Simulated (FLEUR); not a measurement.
# GdBi: which magnetic order is lowest, part 3 of 3

Wanted: the moments of GdBi and the energy of each order that was tried.

FLEUR MaX-R8.1; PBE with U = 6 eV on Gd f; all-electron FLAPW, Dirac cores, scalar-relativistic bands.

So far, largest spin moment in the muffin-tin sphere (μB): step 2 (order 1, typed as ferro +) 7.08; step 3 (run 2 (antiferro q=(0,1/2,1/2) +-)) 7.11; step 4 (start 3: antiferro q=(0,0,1/2) +-) 7.14.

## (5) An attempt with other settings

A slip in the input shows what the program catches and what it lets pass.

Input file inp.xml:

```
<?xml version="1.0" encoding="UTF-8" standalone="no"?>
<fleurInput fleurInputVersion="0.39">
   <comment>
      GdBi
   </comment>
   <calculationSetup>
      <cutoffs Kmax="3.6" Gmax="10.8" GmaxXC="10.8" numbands="0"/>
      <scfLoop itmax="50" minDistance="0.0001" maxIterBroyd="15" imix="Anderson" alpha="0.05" precondParam="0.0" spinf="2.0" sdNocoIR="T"/>
      <coreElectrons ctail="T" frcor="F" kcrel="0" coretail_lmax="0"/>
      <xcFunctional name="pbe" relativisticCorrections="F"/>
      <magnetism jspins="2"/>
      <soc l_soc="F" theta="0.0" phi="0.0" spav="F"/>
      <expertModes spex="0" secvar="F"/>
      <geometryOptimization l_f="F" forcealpha="1.0" forcemix="BFGS" epsdisp="0.00001" epsforce="0.00001"/>
      <ldaU l_linMix="F" mixParam="0.05" spinf="1.0"/>
   </calculationSetup>
   <cell>
      <bzIntegration valenceElectrons="33.0" mode="hist" fermiSmearingEnergy="0.00110248">
         <kPointListSelection listName="default-1"/>
         <xi:include xmlns:xi="http://www.w3.org/2001/XInclude" href="kpts.xml"> </xi:include>
      </bzIntegration>
      <xi:include xmlns:xi="http://www.w3.org/2001/XInclude" href="sym.xml"> </xi:include>
      <bulkLattice scale="1.0">
         <bravaisMatrix>
            <row-1>    0.0000000000000000     6.0360663268281591     6.0360663268281591</row-1>
            <row-2>    6.0360663268281591     0.0000000000000000     6.0360663268281591</row-2>
            <row-3>    6.0360663268281591     6.0360663268281591     0.0000000000000000</row-3>
         </bravaisMatrix>
      </bulkLattice>
   </cell>
   <atomSpecies>
      <species name="Gadolinium7.001" element="Gd" atomicNumber="64">
         <mtSphere radius="2.8" gridPoints="925" logIncrement="0.014"/>
         <atomicCutoffs lmax="10" lnonsphr="8"/>
         <electronConfig flipSpins="F">
            <coreConfig>(1s1/2) (2s1/2) (2p1/2) (2p3/2) (3s1/2) (3p1/2) (3p3/2) (4s1/2) (3d3/2) (3d5/2) (4p1/2) (4p3/2) (4d3/2) (4d5/2)</coreConfig>
            <valenceConfig>(5s1/2) (5p1/2) (5p3/2) (6s1/2) (4f5/2) (4f7/2) (5d3/2) (5d5/2)</valenceConfig>
            <stateOccupation state="(4f5/2)" spinUp="2.5005" spinDown="0.4995"/>
            <stateOccupation state="(4f7/2)" spinUp="4.0" spinDown="0.0"/>
            <stateOccupation state="(5d3/2)" spinUp="0.4" spinDown="0.0"/>
            <stateOccupation state="(5d5/2)" spinUp="0.6" spinDown="0.0"/>
         </electronConfig>
         <energyParameters s="6" p="6" d="5" f="4"/>
         <ldaU l="3" U="6.0" J="0.0" l_amf="F"/>
         <lo type="SCLO" l="0" n="5" eDeriv="0"/>
         <lo type="SCLO" l="1" n="5" eDeriv="0"/>
      </species>
      <species name="Bismuth (Bi)" element="Bi" atomicNumber="83">
         <mtSphere radius="2.8" gridPoints="925" logIncrement="0.015"/>
         <atomicCutoffs lmax="10" lnonsphr="8"/>
         <electronConfig flipSpins="F">
            <coreConfig>(1s1/2) (2s1/2) (2p1/2) (2p3/2) (3s1/2) (3p1/2) (3p3/2) (4s1/2) (3d3/2) (3d5/2) (4p1/2) (4p3/2) (5s1/2) (4d3/2) (4d5/2) (5p1/2) (5p3/2) (4f5/2) (4f7/2)</coreConfig>
            <valenceConfig>(6s1/2) (5d3/2) (5d5/2) (6p1/2) (6p3/2)</valenceConfig>
            <stateOccupation state="(6p1/2)" spinUp="0.500000" spinDown="0.500000"/>
            <stateOccupation state="(6p3/2)" spinUp="1.000000" spinDown="1.000000"/>
         </electronConfig>
         <energyParameters s="6" p="6" d="6" f="5"/>
         <lo type="SCLO" l="2" n="5" eDeriv="0"/>
      </species>
   </atomSpecies>
   <atomGroups>
      <atomGroup species="Gadolinium7.001">
         <relPos label="                   1">.0000000000 .0000000000 .0000000000</relPos>
         <force calculate="T" relaxXYZ="TTT"/>
      </atomGroup>
      <atomGroup species="Bismuth (Bi)">
         <relPos label="                   2">1.000/2.000 1.000/2.000 1.000/2.000</relPos>
         <force calculate="T" relaxXYZ="TTT"/>
      </atomGroup>
   </atomGroups>
   <output dos="F" band="F" slice="F">
      <bandDOS minEnergy="-.5*Htr" maxEnergy="0.5*Htr" sigma="0.015" storeEVData="T"/>
      <plotting iplot="0" polar="F">
         <plot TwoD="T" vec1="  1.0  0.0  0.0" vec2="  0.0  1.0  0.0" vec3="  0.0  0.0  1.0" zero="  0.0  0.0  0.0" file="plot"/>
      </plotting>
      <moessbauerParams electricFieldGradient="F" isomerShift="F" coreHyperfine="F" valenceHyperfine="F"/>
   </output>
</fleurInput>
```

Input file crystal.txt:

```
GdBi
&input film=F cartesian=F /
0.00000000000  3.19414874370  3.19414874370
3.19414874370  0.00000000000  3.19414874370
3.19414874370  3.19414874370  0.00000000000
1.8897261246
1.0 1.0 1.0

2
64 0.00000000000  0.00000000000  0.00000000000 : 7.001
83 0.50000000000  0.50000000000  0.50000000000

&kpt div1=1 div2=1 div3=1 gamma=T /
```

Started as:

```
OMP_NUM_THREADS=1 inpgen -f crystal.txt > inpgen.log  # inp.xml is then edited as shown
OMP_NUM_THREADS=4 fleur_MPI > fleur.log
```

The program printed:

```text
[banner, memory and clock lines left out]
Welcome to FLEUR        (www.flapw.de)
      MaX-Release 8.1          (www.max-centre.eu)

 ========== k-point set info ==========
 Selected k-point list: default-1
 k-point list type: mesh
 1 x 1 x 1
 Number of k points: 1

 [... set-up left out ...]
 Iteration:     1   Distance:      16.15143877 me/bohr^3
 Iteration:     2   Distance:      14.79113178 me/bohr^3
 Iteration:     3   Distance:      15.50198421 me/bohr^3
 Iteration:     4   Distance:      14.67282989 me/bohr^3
 Iteration:     5   Distance:       8.69546441 me/bohr^3
 Iteration:     6   Distance:       8.12625005 me/bohr^3
 Invalid elements in DFT+U matrix after mixing:
 Reset of history
 Iteration:     7   Distance:       7.19686310 me/bohr^3
 Iteration:     8   Distance:       6.33538615 me/bohr^3
 Iteration:     9   Distance:       6.13022494 me/bohr^3
 Iteration:    10   Distance:       5.90829202 me/bohr^3
[... 14 iterations left out ...]
 Iteration:    25   Distance:       0.03228679 me/bohr^3
 Iteration:    26   Distance:       0.02920099 me/bohr^3
 Iteration:    27   Distance:       0.00984953 me/bohr^3
 Iteration:    28   Distance:       0.00343181 me/bohr^3
 Iteration:    29   Distance:       0.00079474 me/bohr^3
 Invalid elements in DFT+U matrix after mixing:
 Reset of history
 Iteration:    30   Distance:       0.00064807 me/bohr^3
 Iteration:    31   Distance:       0.00020378 me/bohr^3
 Iteration:    32   Distance:       0.00018592 me/bohr^3
 Iteration:    33   Distance:       0.00010718 me/bohr^3
 Iteration:    34   Distance:       0.00004412 me/bohr^3

 ********************************************************************
 Run finished successfully
 Stop message:
   all done
 ********************************************************************

--- out.xml (last complete iteration) ---
<iteration numberForCurrentRun="   34" overallNumber="   34">
         [... left out ...]
         <bandgap value="0.5725870821" units="eV"/>
         <sumValenceSingleParticleEnergies value="-8.9971028369" units="Htr"/>
         <FermiEnergy value="0.3168091206" units="Htr"/>
         [... left out ...]
         <magneticMomentsInMTSpheres units="muBohr">
            <globalMagMoment atomType="1" vec="0.00000   0.00000   8.18782"/>
            <globalMagMoment atomType="2" vec="0.00000   0.00000  -1.78103"/>
         </magneticMomentsInMTSpheres>
         [... left out ...]
         <totalEnergy value="   -32861.7038614609" units="Htr">
            <sumOfEigenvalues value="   -20312.9412688494">
               <coreElectrons value="-20303.9441660125"/>
               <valenceElectrons value="-8.9971028369"/>
            </sumOfEigenvalues>
         [... left out ...]
            <freeEnergy value="-32861.7038614609"/>
            <extrapolationTo0K value="-32861.7038614609"/>
         </totalEnergy>
         [... left out ...]
         <ldaUDensityMatrixConvergence>
            <distance spin="1" distance="0.000001"/>
            <distance spin="2" distance="0.000001"/>
         </ldaUDensityMatrixConvergence>
         <densityConvergence units="me/bohr^3">
            <chargeDensity spin="1" distance="0.0000313545"/>
            <chargeDensity spin="2" distance="0.0000253031"/>
            <overallChargeDensity distance="0.0000360604"/>
            <spinDensity distance="0.0000441175"/>
         </densityConvergence>
      </iteration>
```

Wall time 18 s (1 MPI rank of Intel Xeon Platinum 8375C at 2.90GHz (Ice Lake), shared host); peak memory 0.1 GiB.

The run converged, but its input is faulty, so its numbers are not to be trusted.

The fault in the input: one k-point for a small cell.

Side by side:

```
           quantity    this run   first run  difference
largest moment (μB)      8.1878      7.0813        1.11
 magnetization (μB)           7      7.0527     -0.0527
   free energy (eV)  -894212.52  -894225.47        13.0
```

The two runs differ clearly in the largest moment: 8.19 μB against 7.08 μB.

A single point can't sample the zone of a small cell; the mesh must follow the cell's size.

## (6) The states side by side

Free energies are divided by the number of seeded atoms, so that cells of unlike size compare. Wavevectors q in the names are fractions of the primitive cell's reciprocal vectors.

Orders:

```
                     start                                  final state  typed order kept  energy over the lowest (meV a seeded atom)  largest sphere moment (μB)  net moment (μB a primitive cell)  mesh matched  CPU time (s)
                   ferro +  ferromagnetic, with opposed induced moments               yes                                       11.88                       7.081                             7.053           yes          65.8
antiferro q=(0,1/2,1/2) +-                            antiferromagnetic               yes                                       7.983                       7.107                                 0           yes         411.5
  antiferro q=(0,0,1/2) +-                            antiferromagnetic               yes                                           0                       7.136                                 0           yes         354.8
```

## (7) Spin–orbit coupling, moments along [001]

Spin–orbit coupling ties the spins to the lattice and lets orbital moments form.

A new self-consistent run of the start antiferro q=(0,0,1/2) +-, with the moments along z. Here n_mmp_mat seeds f states of whole m by Hund's three rules.

Input file inp.xml:

```
<?xml version="1.0" encoding="UTF-8" standalone="no"?>
<fleurInput fleurInputVersion="0.39">
   <comment>
      GdBi
   </comment>
   <calculationSetup>
      <cutoffs Kmax="3.6" Gmax="10.8" GmaxXC="10.8" numbands="146"/>
      <scfLoop itmax="130" minDistance="0.0001" maxIterBroyd="15" imix="Anderson" alpha="0.05" precondParam="0.0" spinf="2.0" sdNocoIR="T"/>
      <coreElectrons ctail="T" frcor="F" kcrel="0" coretail_lmax="0"/>
      <xcFunctional name="pbe" relativisticCorrections="F"/>
      <magnetism jspins="2"/>
      <soc l_soc="T" theta="0.0" phi="0.0" spav="F"/>
      <expertModes spex="0" secvar="F"/>
      <geometryOptimization l_f="F" forcealpha="1.0" forcemix="BFGS" epsdisp="0.00001" epsforce="0.00001"/>
      <ldaU l_linMix="F" mixParam="0.05" spinf="1.0"/>
   </calculationSetup>
   <cell>
      <bzIntegration valenceElectrons="66.0" mode="hist" fermiSmearingEnergy="0.00110248">
         <kPointListSelection listName="default-1"/>
         <xi:include xmlns:xi="http://www.w3.org/2001/XInclude" href="kpts.xml"> </xi:include>
      </bzIntegration>
      <xi:include xmlns:xi="http://www.w3.org/2001/XInclude" href="sym.xml"> </xi:include>
      <bulkLattice scale="1.0">
         <bravaisMatrix>
            <row-1>    0.0000000000000000     6.0360663268281591     6.0360663268281591</row-1>
            <row-2>    6.0360663268281591     0.0000000000000000     6.0360663268281591</row-2>
            <row-3>   12.0721326536563183    12.0721326536563183     0.0000000000000000</row-3>
         </bravaisMatrix>
      </bulkLattice>
   </cell>
   <atomSpecies>
      <species name="Gadolinium7.001" element="Gd" atomicNumber="64">
         <mtSphere radius="2.8" gridPoints="925" logIncrement="0.014"/>
         <atomicCutoffs lmax="10" lnonsphr="8"/>
         <electronConfig flipSpins="F">
            <coreConfig>(1s1/2) (2s1/2) (2p1/2) (2p3/2) (3s1/2) (3p1/2) (3p3/2) (4s1/2) (3d3/2) (3d5/2) (4p1/2) (4p3/2) (4d3/2) (4d5/2)</coreConfig>
            <valenceConfig>(5s1/2) (5p1/2) (5p3/2) (6s1/2) (4f5/2) (4f7/2) (5d3/2) (5d5/2)</valenceConfig>
            <stateOccupation state="(4f5/2)" spinUp="2.5005" spinDown="0.4995"/>
            <stateOccupation state="(4f7/2)" spinUp="4.0" spinDown="0.0"/>
            <stateOccupation state="(5d3/2)" spinUp="0.4" spinDown="0.0"/>
            <stateOccupation state="(5d5/2)" spinUp="0.6" spinDown="0.0"/>
         </electronConfig>
         <energyParameters s="6" p="6" d="5" f="4"/>
         <ldaU l="3" U="6.0" J="0.0" l_amf="F"/>
         <lo type="SCLO" l="0" n="5" eDeriv="0"/>
         <lo type="SCLO" l="1" n="5" eDeriv="0"/>
      </species>
      <species name="Gadolinium-7.001" element="Gd" atomicNumber="64">
         <mtSphere radius="2.8" gridPoints="925" logIncrement="0.014"/>
         <atomicCutoffs lmax="10" lnonsphr="8"/>
         <electronConfig flipSpins="F">
            <coreConfig>(1s1/2) (2s1/2) (2p1/2) (2p3/2) (3s1/2) (3p1/2) (3p3/2) (4s1/2) (3d3/2) (3d5/2) (4p1/2) (4p3/2) (4d3/2) (4d5/2)</coreConfig>
            <valenceConfig>(5s1/2) (5p1/2) (5p3/2) (6s1/2) (4f5/2) (4f7/2) (5d3/2) (5d5/2)</valenceConfig>
            <stateOccupation state="(4f5/2)" spinUp="0.4995" spinDown="2.5005"/>
            <stateOccupation state="(4f7/2)" spinUp="0.0" spinDown="4.0"/>
            <stateOccupation state="(5d3/2)" spinUp="0.0" spinDown="0.4"/>
            <stateOccupation state="(5d5/2)" spinUp="0.0" spinDown="0.6"/>
         </electronConfig>
         <energyParameters s="6" p="6" d="5" f="4"/>
         <ldaU l="3" U="6.0" J="0.0" l_amf="F"/>
         <lo type="SCLO" l="0" n="5" eDeriv="0"/>
         <lo type="SCLO" l="1" n="5" eDeriv="0"/>
      </species>
      <species name="Bismuth (Bi)" element="Bi" atomicNumber="83">
         <mtSphere radius="2.8" gridPoints="925" logIncrement="0.015"/>
         <atomicCutoffs lmax="10" lnonsphr="8"/>
         <electronConfig flipSpins="F">
            <coreConfig>(1s1/2) (2s1/2) (2p1/2) (2p3/2) (3s1/2) (3p1/2) (3p3/2) (4s1/2) (3d3/2) (3d5/2) (4p1/2) (4p3/2) (5s1/2) (4d3/2) (4d5/2) (5p1/2) (5p3/2) (4f5/2) (4f7/2)</coreConfig>
            <valenceConfig>(6s1/2) (5d3/2) (5d5/2) (6p1/2) (6p3/2)</valenceConfig>
            <stateOccupation state="(6p1/2)" spinUp="0.500000" spinDown="0.500000"/>
            <stateOccupation state="(6p3/2)" spinUp="1.000000" spinDown="1.000000"/>
         </electronConfig>
         <energyParameters s="6" p="6" d="6" f="5"/>
         <lo type="SCLO" l="2" n="5" eDeriv="0"/>
      </species>
   </atomSpecies>
   <atomGroups>
      <atomGroup species="Gadolinium7.001">
         <relPos label="                   1">.0000000000 .0000000000 .0000000000</relPos>
         <force calculate="T" relaxXYZ="TTT"/>
      </atomGroup>
      <atomGroup species="Gadolinium-7.001">
         <relPos label="                   2">.0000000000 .0000000000 1.000/2.000</relPos>
         <force calculate="T" relaxXYZ="TTT"/>
      </atomGroup>
      <atomGroup species="Bismuth (Bi)">
         <relPos label="                   3">1.000/2.000 1.000/2.000 1.000/4.000</relPos>
         <relPos label="                   4">1.000/2.000 1.000/2.000 -1.000/4.000</relPos>
         <force calculate="T" relaxXYZ="TTT"/>
      </atomGroup>
   </atomGroups>
   <output dos="F" band="F" slice="F">
      <bandDOS minEnergy="-.5*Htr" maxEnergy="0.5*Htr" sigma="0.015" storeEVData="T"/>
      <plotting iplot="0" polar="F">
         <plot TwoD="T" vec1="  1.0  0.0  0.0" vec2="  0.0  1.0  0.0" vec3="  0.0  0.0  1.0" zero="  0.0  0.0  0.0" file="plot"/>
      </plotting>
      <moessbauerParams electricFieldGradient="F" isomerShift="F" coreHyperfine="F" valenceHyperfine="F"/>
   </output>
</fleurInput>
```

Input file crystal.txt:

```
GdBi
&input film=F cartesian=F /
0.00000000000  3.19414874370  3.19414874370
3.19414874370  0.00000000000  3.19414874370
6.38829748740  6.38829748740  0.00000000000
1.8897261246
1.0 1.0 1.0

4
64 0.00000000000  0.00000000000  0.00000000000 : 7.001
64 0.00000000000  0.00000000000  0.50000000000 : -7.001
83 0.50000000000  0.50000000000  0.25000000000
83 0.50000000000  0.50000000000  0.75000000000

&soc 0.0000000 0.0000000 /
&kpt div1=6 div2=6 div3=3 gamma=T /
```

Started as:

```
OMP_NUM_THREADS=1 inpgen -f crystal.txt > inpgen.log  # inp.xml is then edited as shown
OMP_NUM_THREADS=1 mpirun -n 4 fleur_MPI > fleur.log
```

The program printed:

```text
[banner, memory and clock lines left out]
Welcome to FLEUR        (www.flapw.de)
      MaX-Release 8.1          (www.max-centre.eu)

 ========== k-point set info ==========
 Selected k-point list: default-1
 k-point list type: mesh
 6 x 6 x 3
 Number of k points: 56

 [... set-up left out ...]
 Iteration:     1   Distance:      19.44770197 me/bohr^3
 Iteration:     2   Distance:      18.60338383 me/bohr^3
 Iteration:     3   Distance:       4.26613056 me/bohr^3
 Iteration:     4   Distance:       1.93381858 me/bohr^3
 Iteration:     5   Distance:       0.84763589 me/bohr^3
 Iteration:     6   Distance:       0.16817346 me/bohr^3
 Iteration:     7   Distance:       0.15196795 me/bohr^3
 Iteration:     8   Distance:       0.05653912 me/bohr^3
 Iteration:     9   Distance:       0.04249232 me/bohr^3
 Iteration:    10   Distance:       0.03192089 me/bohr^3
 Iteration:    11   Distance:       0.00854560 me/bohr^3
 Iteration:    12   Distance:       0.00422263 me/bohr^3
 Iteration:    13   Distance:       0.00164916 me/bohr^3
 Iteration:    14   Distance:       0.00099750 me/bohr^3
 Iteration:    15   Distance:       0.00026109 me/bohr^3
 Iteration:    16   Distance:       0.00024216 me/bohr^3
 Iteration:    17   Distance:       0.00010107 me/bohr^3
 Iteration:    18   Distance:       0.00004940 me/bohr^3

 ********************************************************************
 Run finished successfully
 Stop message:
   all done
 ********************************************************************

--- out.xml (last complete iteration) ---
<iteration numberForCurrentRun="   18" overallNumber="   18">
         [... left out ...]
         <bandgap value="0.0000001647" units="eV"/>
         <sumValenceSingleParticleEnergies value="-20.5578578588" units="Htr"/>
         <FermiEnergy value="0.2830859881" units="Htr"/>
         [... left out ...]
         <magneticMomentsInMTSpheres units="muBohr">
            <globalMagMoment atomType="1" vec="0.00000   0.00000   7.13474"/>
            <globalMagMoment atomType="2" vec="0.00000   0.00000  -7.13474"/>
            <globalMagMoment atomType="3" vec="0.00000   0.00000   0.00000"/>
         </magneticMomentsInMTSpheres>
         <orbitalMomentsInMTSpheres units="muBohr">
            <globalMagMoment atomType="1" vec="-0.00058  -0.00058  -0.02694"/>
            <globalMagMoment atomType="2" vec="0.00058   0.00058   0.02694"/>
            <globalMagMoment atomType="3" vec="0.00000   0.00000   0.00000"/>
         </orbitalMomentsInMTSpheres>
         [... left out ...]
         <totalEnergy value="   -65724.4217538796" units="Htr">
            <sumOfEigenvalues value="   -40631.2854132197">
               <coreElectrons value="-40610.7275553610"/>
               <valenceElectrons value="-20.5578578588"/>
            </sumOfEigenvalues>
         [... left out ...]
            <freeEnergy value="-65724.4218237076"/>
            <extrapolationTo0K value="-65724.4217887936"/>
         </totalEnergy>
         [... left out ...]
         <ldaUDensityMatrixConvergence>
            <distance spin="1" distance="0.000001"/>
            <distance spin="2" distance="0.000001"/>
         </ldaUDensityMatrixConvergence>
         <densityConvergence units="me/bohr^3">
            <chargeDensity spin="1" distance="0.0000333364"/>
            <chargeDensity spin="2" distance="0.0000321655"/>
            <overallChargeDensity distance="0.0000493973"/>
            <spinDensity distance="0.0000430322"/>
         </densityConvergence>
      </iteration>
```

Run time: 6.9 min. Hardware: 4 MPI ranks; peak memory 1.1 GiB.

Spin moment in the muffin-tin sphere by atom:

```
atom  spin moment in the muffin-tin sphere (μB)
 Gd1                                       7.13
 Gd2                                      -7.13
 Bi3                                       0.00
 Bi4                                       0.00
```

Read from the output:

* free energy: -1788452.6280 eV
* program's band gap on this mesh (in a metal only a level spacing): 1.65e-7 eV
* magnetization: 0 μB
* final state: antiferromagnetic
* orbital moment along the spin: -0.02694 μB

Orbital moment in the sphere, along the spin axis by atom:

```
atom  orbital moment in the sphere, along the spin axis (μB)
 Gd1                                                 -0.0269
 Gd2                                                  0.0269
 Bi3                                                  0.0000
 Bi4                                                  0.0000
```

## (8) Summary of results

```json
{
  "lowest state found": "antiferromagnetic (typed antiferro q=(0,0,1/2) +-)",
  "largest site spin moment": "7.14 μB",
  "next finished state": "antiferromagnetic, 7.98 meV a seeded atom higher",
  "orbital moment on the atom of largest spin, along its spin (spin–orbit run)": "-0.0269 μB",
  "spin plus orbital moment": "Gd 7.11 μB"
}
```

In words: The lowest state found is antiferromagnetic, reached from the start antiferro q=(0,0,1/2) +-, with moments up to 7.14 μB. The next finished state costs 8.0 meV a seeded atom. The shell is near half filling, where Hund's rules give no orbital moment. This is the lowest of 3 finished starts, no proof of the ground state. The f shell is half filled, so the spin-only picture is fair.

[Logs and program files are shortened in this print: banners, set-up blocks, solver, clock and traceback lines can be left out without a mark of their own.]

[Logs are printed without paths, hosts, clocks, repeated set-up lines and the standing remarks that a program may print on its own settings, such as how far it seeks lower states.]

[Hosts, paths, dates, database ids (printed as entryN), source tags and the programs' standing remarks are cut or masked in the printed files.]

[Where a cell is said to come from a database of computed structures, the database is the Materials Project.]
